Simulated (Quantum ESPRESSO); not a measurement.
# SiC (Moissanite 3C): what a setting does to the phonons, part 4 of 4

Wanted: convergence of the phonon frequencies of SiC (Moissanite 3C).

Quantum ESPRESSO 7.5; DFT LDA, scalar-relativistic, plane waves, PseudoDojo norm-conserving pseudopotentials.

So far. Step 7 (The LO-TO splitting (1 0 0)): The field moves one mode, from 798 to 974 cm⁻¹; the others stay. Step 18 (Zone-centre response, k mesh 12×12×12): The highest optical mode without the LO-TO term lies at 798.1 cm⁻¹, -0.1 from the run before. The relaxed cell has a = 4.326 Å (conventional setting).

**20. Linear response at Γ, k mesh 16×16×16**

It starts from a fresh copy of the ground state of step 19.

Input file ph.in:

```
phonons
 &inputph
    prefix='x',
    outdir='./tmp',
    fildyn='s.dyn',
    tr2_ph=1.0d-18,
    epsil=.true.,
 /
0.000000000000 0.000000000000 0.000000000000
```

The run is started by

```console
$ OMP_NUM_THREADS=1 mpirun -n 4 ph.x -nk 4 -in ph.in > ph.out
```

Output:

```text
[banners, grids, parts of the stress and lines that vanish by symmetry left out]
[banner, memory and clock lines left out]
Program PHONON v.7.5

[...]
Exchange-correlation= PW
                           (   1   4   0   0   0   0   0)
[...]
kinetic-energy cut-off    =      82.0000  Ry
     charge density cut-off    =     328.0000  Ry
     convergence threshold     =      1.0E-18
[...]
Exchange-correlation= PW
                           (   1   4   0   0   0   0   0)
[...]
q = (   0.0000000   0.0000000   0.0000000 )
     25 Sym.Ops. (with q -> -q+G )
     G cutoff =  555.1392  (  13731 G-vectors)     FFT grid: ( 36, 36, 36)
     number of k points=   145
[...]
Mode symmetry, T_d (-43m)  point group:
[...]
Dielectric constant
[...]
End of electric fields calculation
          Dielectric constant in cartesian axis
          (       6.869834764      -0.000000000       0.000000000 )
[...]
Ey  (        0.00000        2.72237       -0.00000 )
      Ez  (        0.00000       -0.00000        2.72237 )
           atom    2  C     Mean Z*:       -2.72235
      Ex  (       -2.72235       -0.00000        0.00000 )
      Ey  (       -0.00000       -2.72235        0.00000 )
      Ez  (        0.00000        0.00000       -2.72235 )
          Effective charges Sum: Mean:        0.00002
[...]
Effective charges (d Force / dE) in cartesian axis with asr applied:
           atom    1  Si    Mean Z*:        2.72236
[...]
atom    2  C     Mean Z*:       -2.72236
[...]
q = (    0.000000000   0.000000000   0.000000000 )
[...]
freq (    1) =       0.025663 [THz] =       0.856027 [cm-1]
     freq (    2) =       0.025663 [THz] =       0.856027 [cm-1]
     freq (    3) =       0.025663 [THz] =       0.856027 [cm-1]
     freq (    4) =      23.926710 [THz] =     798.109122 [cm-1]
     freq (    5) =      23.926710 [THz] =     798.109122 [cm-1]
     freq (    6) =      23.926710 [THz] =     798.109122 [cm-1]
[...]
Mode symmetry, T_d (-43m)  point group:
     freq (   1-   3) =          0.9  [cm-1]   --> T_2  G_15 P_4   I+R
     freq (   4-   6) =        798.1  [cm-1]   --> T_2  G_15 P_4   I+R
```

The job ended after 70 s (4 MPI ranks of AMD EPYC 7B13 (Zen 3), shared host; 4.7 min of CPU time).

The highest optical mode without the LO-TO term lies at 798.1 cm⁻¹, +0.0 from the run before.

**21. The series together: k divisions**

No sum rule. Series, by row:

| k divisions (longest) | mode 1 (cm⁻¹) | mode 2 (cm⁻¹) | mode 3 (cm⁻¹) | mode 4 (cm⁻¹) | mode 5 (cm⁻¹) | mode 6 (cm⁻¹) | mean ε∞ | pressure (GPa) | CPU time (s) |
| --- | --- | --- | --- | --- | --- | --- | --- | --- | --- |
| 2 | -0.88 | -0.88 | -0.88 | 812.7 | 812.7 | 812.7 | 20.45 | 8.64 | 28 |
| 3 | -1.35 | -1.35 | -1.35 | 804.8 | 804.8 | 804.8 | 11.97 | 1.53 | 29.3 |
| 4 | 1.19 | 1.19 | 1.19 | 800.8 | 800.8 | 800.8 | 9.314 | 0.34 | 34.3 |
| 6 | -0.33 | -0.33 | -0.33 | 798.5 | 798.5 | 798.5 | 7.466 | -0.03 | 51.4 |
| 8 | -1.41 | -1.41 | -1.41 | 798.2 | 798.2 | 798.2 | 7.021 | -0.06 | 84.3 |
| 12 | 0.66 | 0.66 | 0.66 | 798.1 | 798.1 | 798.1 | 6.879 | -0.07 | 171 |
| 16 | 0.86 | 0.86 | 0.86 | 798.1 | 798.1 | 798.1 | 6.87 | -0.07 | 328.5 |

Shifts of the modes along the series. Frequency less that of the tightest run, optical mode 1 against k divisions:

| k divisions | frequency less that of the tightest run, optical mode 1 (cm⁻¹) |
| --- | --- |
| 2.00 | 14.6 |
| 3.00 | 6.7 |
| 4.00 | 2.66 |
| 6.00 | 0.4 |
| 8.00 | 0.06 |
| 12.00 | 0 |
| 16.00 | 0 |

The optical modes lie up to 14.6 cm⁻¹ from the reference run of the series, and 0.00 cm⁻¹ in the run next to it. These are the frequencies of ph.x before the sum rule.

**22. Outcome**

```
space group after relaxation                                           : F-43m
volume per atom                                                        : 10.1 Å³
gap on the k-mesh                                                      : 1.31 eV
highest optical zone-centre mode (no LO-TO term)                       : 798.1 cm⁻¹
highest mode moved by the LO-TO term                                   : 973.9 cm⁻¹
mean high-frequency dielectric constant                                : 6.88
largest Born charge in size (third of the trace)                       : 2.72 e
mean static dielectric constant                                        : 10.2
imaginary optical modes at the zone centre (no q mesh in this session) : none
shift between the two tightest values of k divisions                   : 0 cm⁻¹
```

The step to the tightest k divisions moves no mode (acoustic ones at Γ apart) by more than 0.05 cm⁻¹, and from k divisions 6 on these modes hold within 1 cm⁻¹ of the tightest run. Over the series in k divisions the highest listed mode runs from 798.1 to 812.7 cm⁻¹ and the CPU time spans a factor of 12. At the LDA level the optical modes of SiC (Moissanite 3C) at the zone centre (no LO-TO term) lie at 798 cm⁻¹. Along the directions run, the highest mode that the macroscopic field moves lies at 974 cm⁻¹. Lattice motion raises the mean dielectric constant from 6.879 to 10.24. The Lyddane-Sachs-Teller relation holds: (ωLO/ωTO)² is 1.49 and ε₀/ε∞ is 1.49. These are harmonic frequencies at zero temperature: anharmonic shifts and linewidths and thermal expansion are left out.

Computed beside measured:

| quantity | measured | LDA PseudoDojo norm-conserving, Quantum ESPRESSO |
| --- | --- | --- |
| lattice constant a (Å) | 4.357 | 4.326 (-0.7 %) |
| band gap (gap on the k-mesh) (eV) | 2.4 | 1.31 (-1.09 eV) |
| ε∞ (mean of the tensor) | 6.49 | 6.88 (+6.0 %) |
| Raman mode, TO (cm⁻¹) | 796 | 798 (+0.3 %) |
| infrared mode, TO at Gamma (cm⁻¹) | 797.5 | 798 (+0.1 %) |

Measured values from arxiv:1210.3244 (2012), pmc:7200658 (2020), arxiv:astro-ph/9903031 (1999) and arxiv:0803.1210 (2008).

**Verdict.** The lattice constant a is off by -0.7 %: fair agreement. The band gap is off by -1.09 eV. Local and semilocal functionals usually give gaps below the measured ones. The computed gap is read on a k-mesh, which can miss the band edges. Zero-point and thermal motion shift the measured gap. The ε∞ is off by +6.0 %: good agreement. The Raman mode is off by +0.3 %: good agreement. The infrared mode is off by +0.1 %: good agreement. The grades are ours: good and fair within 0.7 and 1.5 % for the lattice constant a, 7 and 18 % for the ε∞, 3 and 7 % for the Raman mode and 3 and 7 % for the infrared mode. For lattice constants, Raman mode and infrared mode the calculation has a static lattice, without zero-point motion or thermal expansion (measured at up to 300 K).

[Host names and launcher messages were left out of these logs when they were recorded.]

[Logs are printed without paths, hosts, clocks, repeated set-up lines and the standing remarks that a program may print on its own settings, such as how far it seeks lower states.]

[Hosts, paths, dates, database ids (printed as entryN), source tags and the programs' standing remarks are cut or masked in the printed files.]
